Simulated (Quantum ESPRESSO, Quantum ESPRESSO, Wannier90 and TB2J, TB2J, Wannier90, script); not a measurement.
**TB2J couplings of CrBr2 against self-consistent energies**

How well do couplings taken about one state of CrBr2 predict the energy of another order?

Calculated with Quantum ESPRESSO, Wannier90 and TB2J; PBE, plane waves, collinear spins.

## 1. The starting structure

Symmetry: C2/m, No. 12, monoclinic system. The conventional cell has a = 7.489 Å, b = 3.662 Å, c = 6.507 Å, α = 90.00°, β = 96.41°, γ = 90.00°. Nearest to Cr lie 6 Br at 2.55 to 3.20 Å. Nearest to Br lie 3 Cr at 2.55 to 3.20 Å. Farther neighbours and most contacts between anions are not listed.

The cell is taken from the Materials Project. The cell comes from a database of computed structures and need not be a phase that has been made.

## 2. Self-consistent run

Isotropic couplings come from the two spin channels of a collinear state, so this run has no spin–orbit coupling. It also sets the energy scale for the windows.

Starting order: parallel moments.

The input, scf.in:

```
&control
  calculation = 'scf', prefix = 'w', outdir = './tmp', pseudo_dir = './pseudo'
/
&system
  ibrav = 0, nat = 3, ntyp = 2
  ecutwfc = 80
  occupations = 'smearing', smearing = 'fd', degauss = 0.003675
  nbnd = 21
  nspin = 2
  starting_magnetization(1) = 0.321
/
&electrons
  conv_thr = 1e-09, mixing_beta = 0.4, mixing_mode = 'plain', electron_maxstep = 100
/
CELL_PARAMETERS angstrom
 3.74466900 -1.83105500 0.00000000
 3.74466900 1.83105500 0.00000000
 -0.72684700 0.00000000 6.46594600
ATOMIC_SPECIES
 Cr 1.0 Cr.upf
 Br 1.0 Br.upf
ATOMIC_POSITIONS crystal
 Cr 0.00000000 0.00000000 0.00000000
 Br 0.64577400 0.64577400 0.23322800
 Br 0.35422600 0.35422600 0.76677200
K_POINTS automatic
 6 6 4 0 0 0
```

Launch:

```console
> OMP_NUM_THREADS=1 mpirun -n 4 pw.x -nk 4 -in scf.in > scf.out
```

Numbers of over 12 decimals in the logs are rounded to 6 here.

Output:

```text
[excerpt: banner, timings and solver notes left out]
Program PWSCF v.7.5 starts
     bravais-lattice index     =            0
     lattice parameter (alat)  =       7.8771  a.u.
     unit-cell volume          =     598.3751 (a.u.)^3
     number of atoms/cell      =            3
     number of atomic types    =            2
     number of electrons       =        28.00
     number of Kohn-Sham states=           21
     kinetic-energy cutoff     =      80.0000  Ry
     charge density cutoff     =     320.0000  Ry
     scf convergence threshold =      1.0E-09
     mixing beta               =       0.4000
     number of iterations used =            8  plain     mixing
     Exchange-correlation= PBE
                           (   1   4   3   4   0   0   0)
     celldm(1)=   7.877078  celldm(2)=   0.000000  celldm(3)=   0.000000
     celldm(4)=   0.000000  celldm(5)=   0.000000  celldm(6)=   0.000000
     crystal axes: (cart. coord. in units of alat)
               a(1) = (   0.898353  -0.439274   0.000000 )
               a(2) = (   0.898353   0.439274   0.000000 )
               a(3) = (  -0.174372   0.000000   1.551193 )
     reciprocal axes: (cart. coord. in units 2 pi/alat)
               b(1) = (  0.556574 -1.138243  0.062565 )
               b(2) = (  0.556574  1.138243  0.062565 )
               b(3) = ( -0.000000  0.000000  0.644665 )
     PseudoPot. # 1 for Cr read from file:
     ./pseudo/Cr.upf
     Pseudo is Norm-conserving + core correction, Zval = 14.0
     Generated using ONCVPSP code by D. R. Hamann
     PseudoPot. # 2 for Br read from file:
     ./pseudo/Br.upf
     Pseudo is Norm-conserving + core correction, Zval =  7.0
     Generated using ONCVPSP code by D. R. Hamann
     atomic species   valence    mass     pseudopotential
     Cr               14.00     1.00000     Cr( 1.00)
     Br                7.00     1.00000     Br( 1.00)
     Starting magnetic structure
     atomic species   magnetization
     Cr              0.321
     Br              0.000
      4 Sym. Ops., with inversion, found
   Cartesian axes
     site n.     atom                  positions (alat units)
         1        Cr     tau(   1) = (   0.0000000   0.0000000   0.0000000  )
         2        Br     tau(   2) = (   1.1195980   0.0000000   0.3617816  )
         3        Br     tau(   3) = (   0.5027366  -0.0000000   1.1894113  )
[... cut ...]
          k =-0.0000-0.7588 0.1612 (  7231 PWs)   bands (ev):
   -64.0285 -35.7726 -35.7542 -34.7148 -10.5955 -10.4937  -0.0801   0.2203
     0.4310   0.9754   1.5094   1.7816   7.3032   7.3702   7.4762   7.5649
     8.0253  10.5555  10.9245  11.7818  11.9388
          k =-0.0000-0.7588-0.3223 (  7214 PWs)   bands (ev):
   -64.0285 -35.7726 -35.7542 -34.7148 -10.6026 -10.4857  -0.0246   0.1787
     0.3089   0.8757   1.6129   1.9347   7.3372   7.3996   7.4814   7.6129
     8.0564  10.6300  10.8069  11.6683  11.7730
          k =-0.5566 0.0000-0.0626 (  7232 PWs)   bands (ev):
   -64.0290 -35.7616 -35.7564 -34.7161 -10.7702 -10.6362  -0.2148   0.3901
     1.3062   1.3334   1.4557   1.8523   6.3847   7.5109   7.7932   7.8499
     8.1922  10.3326  10.6523  11.7440  12.1466
          k =-0.5566 0.0000 0.0986 (  7231 PWs)   bands (ev):
   -64.0290 -35.7616 -35.7565 -34.7161 -10.7967 -10.6067  -0.3966   0.2338
     1.4130   1.4323   1.7323   1.9073   6.3766   7.4613   7.7844   7.8527
     8.1896   9.6092  10.3009  11.6140  12.7076
          k =-0.5566 0.0000-0.3849 (  7260 PWs)   bands (ev):
   -64.0290 -35.7616 -35.7565 -34.7161 -10.8167 -10.5837  -0.5405   0.1158
     1.3782   1.6113   1.9547   2.0137   6.3620   7.4105   7.7776   7.8555
     8.1735   9.3839   9.6383  11.4737  13.3042
     the Fermi energy is     4.9620 ev
!    total energy              =    -241.09496944 Ry
     estimated scf accuracy    <          1.9E-11 Ry
     smearing contrib. (-TS)   =      -0.00001184 Ry
     internal energy E=F+TS    =    -241.09495760 Ry
     The total energy is F=E-TS. E is the sum of the following terms:
     one-electron contribution =    -172.13197397 Ry
     hartree contribution      =      93.26002414 Ry
     xc contribution           =     -47.31990797 Ry
     ewald contribution        =    -114.90309980 Ry
     total magnetization       =     4.00 Bohr mag/cell
     absolute magnetization    =     4.22 Bohr mag/cell
     convergence has been achieved in  12 iterations
     XML data file, charge density, pseudopotentials, collected wavefunctions
     Called by init_run:
     Called by electrons:
     Called by c_bands:
     Called by *egterg:
     Called by h_psi:
                                        0.00s GPU  (    1191 calls)
     General routines
     Parallel routines
=------------------------------------------------------------------------------=
   JOB DONE.
=------------------------------------------------------------------------------=
=------------------------------------------------------------------------------=
   JOB DONE.
=------------------------------------------------------------------------------=
```

Elapsed: 77 s, on 4 MPI ranks of Arm Neoverse V1, shared host.

Numbers from this step:

| Item | Value |
| --- | --- |
| Fermi energy | 4.962 eV |
| magnetization | 4 μB |
| absolute magnetization | 4.22 μB |

Spin moment in the sphere by atom:

| atom | spin moment in the sphere (μB) |
| --- | --- |
| Cr1 | 3.53 |
| Br2 | -0.02 |
| Br3 | -0.02 |

The run ends ferromagnetic, in the typed pattern.

## 3. States on the Wannier mesh

This interface needs every point of a uniform mesh, without symmetry, and many empty states for the outer window.

The input, nscf.in:

```
&control
  calculation = 'nscf', prefix = 'w', outdir = './tmp', pseudo_dir = './pseudo', verbosity = 'low'
/
&system
  ibrav = 0, nat = 3, ntyp = 2
  ecutwfc = 80
  occupations = 'smearing', smearing = 'fd', degauss = 0.003675
  nbnd = 27
  nspin = 2
  starting_magnetization(1) = 0.321
  nosym = .true., noinv = .true.
/
&electrons
  conv_thr = 1e-09, mixing_beta = 0.4, mixing_mode = 'plain', electron_maxstep = 100, diago_full_acc = .true.
/
CELL_PARAMETERS angstrom
 3.74466900 -1.83105500 0.00000000
 3.74466900 1.83105500 0.00000000
 -0.72684700 0.00000000 6.46594600
ATOMIC_SPECIES
 Cr 1.0 Cr.upf
 Br 1.0 Br.upf
ATOMIC_POSITIONS crystal
 Cr 0.00000000 0.00000000 0.00000000
 Br 0.64577400 0.64577400 0.23322800
 Br 0.35422600 0.35422600 0.76677200
K_POINTS crystal
48
 0.0000000000 0.0000000000 0.0000000000 0.02083333
 0.0000000000 0.0000000000 0.3333333333 0.02083333
 0.0000000000 0.0000000000 0.6666666667 0.02083333
 ... (the rest of the uniform mesh)
```

Launch:

```console
> OMP_NUM_THREADS=1 mpirun -n 4 pw.x -nk 4 -in nscf.in > nscf.out
```

Output:

```text
[excerpt: banner, timings and solver notes left out]
[banner, memory and clock lines left out]
     bravais-lattice index     =            0
     lattice parameter (alat)  =       7.8771  a.u.
     unit-cell volume          =     598.3751 (a.u.)^3
     number of atoms/cell      =            3
     number of atomic types    =            2
     number of electrons       =        28.00
     number of Kohn-Sham states=           27
     kinetic-energy cutoff     =      80.0000  Ry
     charge density cutoff     =     320.0000  Ry
[...]
15.8573  16.1732  17.9571
          k = 0.8349 0.0000 0.5236 (  7237 PWs)   bands (ev):
   -64.0290 -35.7613 -35.7561 -34.7149 -10.9220 -10.6484   0.0596   0.5710
     1.4328   1.4729   1.9813   2.0575   6.4843   7.5337   7.5430   7.5528
     7.7988  10.0243  10.5424  11.1922  12.4122  13.4512  13.5536  14.2914
    15.6962  16.2175  17.1248
     the Fermi energy is     4.9293 ev
     (compare with:     4.9620 eV, computed in scf)
     XML data file, pseudopotentials, collected wavefunctions
                                        0.00s GPU  (    1262 calls)
                                        0.00s GPU  (    1262 calls)
```

It took 71 s on 4 MPI ranks; 4.7 min of CPU time.

## 4. The interface to Wannier90, spin up

Overlaps and projections are written for Wannier90; the same call with spin_component = 'down' serves the other channel.

The input, pw2wan.in:

```
&inputpp
  outdir = './tmp', prefix = 'w', seedname = 'w_up'
  write_mmn = .true., write_amn = .true., spin_component = 'up'
/
```

Launch:

```console
> OMP_NUM_THREADS=1 mpirun -n 4 pw2wannier90.x -in pw2wan.in > pw2wannier90_up.out
```

Output:

```text
[excerpt: banner, timings and solver notes left out]
[banner, memory and clock lines left out]
     Reading nscf_save data
     ./tmp/w.save/
     IMPORTANT: XC functional enforced from input :
     Exchange-correlation= PBE
                           (   1   4   3   4   0   0   0)
     Any further DFT definition will be discarded
     Please, verify this is what you really want
     Reading collected, re-writing distributed wavefunctions
      Spin CASE ( up )
  Wannier mode is: standalone
  -----------------
  *** Reading nnkp
  -----------------
[...]
[... cut ...]
    0.502744    0.000000    1.189408  1  2  1    1.000000
    0.502744    0.000000    1.189408  1  3  1    1.000000
  Reading data about k-point neighbours
  All neighbours are found
  Opening pp-files
  *** Compute  A projections
  Number of local k points =       96
  AMN calculated
  ---------------
  *** Compute  M
  ---------------
  Number of local k points =       96
  MMN calculated
  *** Orbital terms are not computed
  *** SHC terms are not computed
  ----------------
  *** Write bands
  ----------------
  *** Plot info is not printed
  *** Parity info is not printed
  ------------
  *** Stop pp
  ------------
     Internal routines:
     Internal routines:
```

Run time: 18 s. Hardware: 4 MPI ranks; 71 s of CPU time.

## 5. Wannier90, spin up

The subspace is chosen for smoothness across the zone with the frozen states kept; with no localisation steps the functions are the projections of the trial orbitals on that subspace.

The input, w_up.win:

```
num_wann = 14
num_bands = 23
exclude_bands = 1-4
dis_win_max = 15.73
dis_froz_max = 7.96
dis_num_iter = 100
dis_conv_tol = 1e-7
dis_mix_ratio = 0.8
num_iter = 0
conv_tol = 1e-6
conv_window = 4
num_print_cycles = 50
guiding_centres = true
write_hr = true
write_xyz = true
begin projections
f=0.000000,0.000000,0.000000:s;d
f=0.645774,0.645774,0.233228:s;p
f=0.354226,0.354226,0.766772:s;p
end projections
begin unit_cell_cart
ang
 3.74466900 -1.83105500 0.00000000
 3.74466900 1.83105500 0.00000000
 -0.72684700 0.00000000 6.46594600
end unit_cell_cart
begin atoms_frac
Cr 0.00000000 0.00000000 0.00000000
Br 0.64577400 0.64577400 0.23322800
Br 0.35422600 0.35422600 0.76677200
end atoms_frac
mp_grid = 4 4 3
begin kpoints
 0.0000000000 0.0000000000 0.0000000000
 0.0000000000 0.0000000000 0.3333333333
 0.0000000000 0.0000000000 0.6666666667
 ... (the rest of the uniform mesh)
end kpoints
```

Launch:

```console
> OMP_NUM_THREADS=1 mpirun -n 4 wannier90.x w_up > wannier90_up.out
```

Output:

```text
[excerpt: banners, tables of k-points and intermediate centres left out]
                                    SYSTEM
                                    ------
                              Lattice Vectors (Ang)
                    a_1     3.744669  -1.831055   0.000000
                    a_2     3.744669   1.831055   0.000000
                    a_3    -0.726847   0.000000   6.465946
                   Unit Cell Volume:      88.67004  (Ang^3)
                        Reciprocal-Space Vectors (Ang^-1)
                    b_1     0.838951  -1.715728   0.094308
[...]
 All done: wannier90 exiting
```

Numbers from this step:

```yaml
gauge_invariant_spread: 13.88 Å²
diagonal_spread: 0.005966 Å²
off_diagonal_spread: 4.247 Å²
total_spread: 18.13 Å²
```

Interpolated by postw90 (geninterp) along a path through the zone, the model misses the run's bands near the Fermi energy by 5.9 meV r.m.s. (26 meV at most).

## 6. Wannier90, spin down

w_dn.win is the same file as w_up.win; the overlaps are those of the other spin channel.

Launch:

```console
> OMP_NUM_THREADS=1 mpirun -n 4 wannier90.x w_dn > wannier90_dn.out
```

Output:

```text
[excerpt: banners, tables of k-points and intermediate centres left out]
                                    SYSTEM
                                    ------
                              Lattice Vectors (Ang)
                    a_1     3.744669  -1.831055   0.000000
                    a_2     3.744669   1.831055   0.000000
                    a_3    -0.726847   0.000000   6.465946
                   Unit Cell Volume:      88.67004  (Ang^3)
                        Reciprocal-Space Vectors (Ang^-1)
                    b_1     0.838951  -1.715728   0.094308
[...]
 All done: wannier90 exiting
```

Read from the output:

```
gauge-invariant spread : 15.74 Å²
diagonal spread        : 0.005530 Å²
off-diagonal spread    : 4.457 Å²
total spread           : 20.21 Å²
```

Interpolated by postw90 (geninterp) along a path through the zone, the model misses the run's bands near the Fermi energy by 1.3 meV r.m.s. (2.4 meV at most).

## 7. Couplings by TB2J, mesh 7×7×5

TB2J builds Green's functions from the two spin models and rotates the on-site exchange splitting of each magnetic atom.

Launch:

```console
> OMP_NUM_THREADS=1 wann2J.py --posfile POSCAR --efermi 4.9620 --kmesh 7 7 5 --elements Cr --prefix_up w_up --prefix_down w_dn --emin -17.3 --nz 60 --rcut 8 --np 1 --output_path TB2J_results > tb2j.out
```

Output:

```text
TB2J version 0.9.22
Copyright (C) 2018-2026  TB2J group.
This software is distributed with the 2-Clause BSD License, without any warranty. For more details, see the LICENSE file delivered with this software.
Reading atomic structure from file ./POSCAR.
Reading Wannier90 hamiltonian: spin up.
Reading Wannier90 hamiltonian: spin down.
Starting to calculate exchange.
Using CPU for calculation.
starting to prepare eigenvalues and eigenvectors for 245 k-points...
Finished preparing eigenvalues and eigenvectors.
starting to prepare eigenvalues and eigenvectors for 245 k-points...
Finished preparing eigenvalues and eigenvectors.
A gap is found at -16.612857, set emin to it.
Green's function Calculation started.
All calculation finished. The results are in TB2J_results directory.
```

The first shells (meV; mean, least and largest); the sums below use all pairs:

| pair | distance (Å) | pairs | mean | least | largest |
| --- | --- | --- | --- | --- | --- |
| Cr-Cr | 3.662 | 2 | -3.97 | -3.97 | -3.97 |
| Cr-Cr | 4.168 | 4 | -2.06 | -2.06 | -2.06 |
| Cr-Cr | 6.507 | 2 | 0.0032 | 0.0032 | 0.0032 |
| Cr-Cr | 6.648 | 4 | 0.0105 | 0.0105 | 0.0105 |
| Cr-Cr | 7.324 | 2 | -0.465 | -0.465 | -0.465 |
| Cr-Cr | 7.367 | 4 | 0.0719 | 0.0719 | 0.0719 |

(Part 1 of 2 ends here.)

[Logs and program files are shortened in this print: banners, set-up blocks, solver, clock and traceback lines can be left out without a mark of their own.]

[Logs are printed without paths, hosts, clocks, repeated set-up lines and the standing remarks that a program may print on its own settings, such as how far it seeks lower states.]

[Hosts, paths, dates, database ids (printed as entryN), source tags and the programs' standing remarks are cut or masked in the printed files.]

[Where a cell is said to come from a database of computed structures, the database is the Materials Project.]

[Lattice constants of own cells that a recipe calls measured were typed without a cited source.]
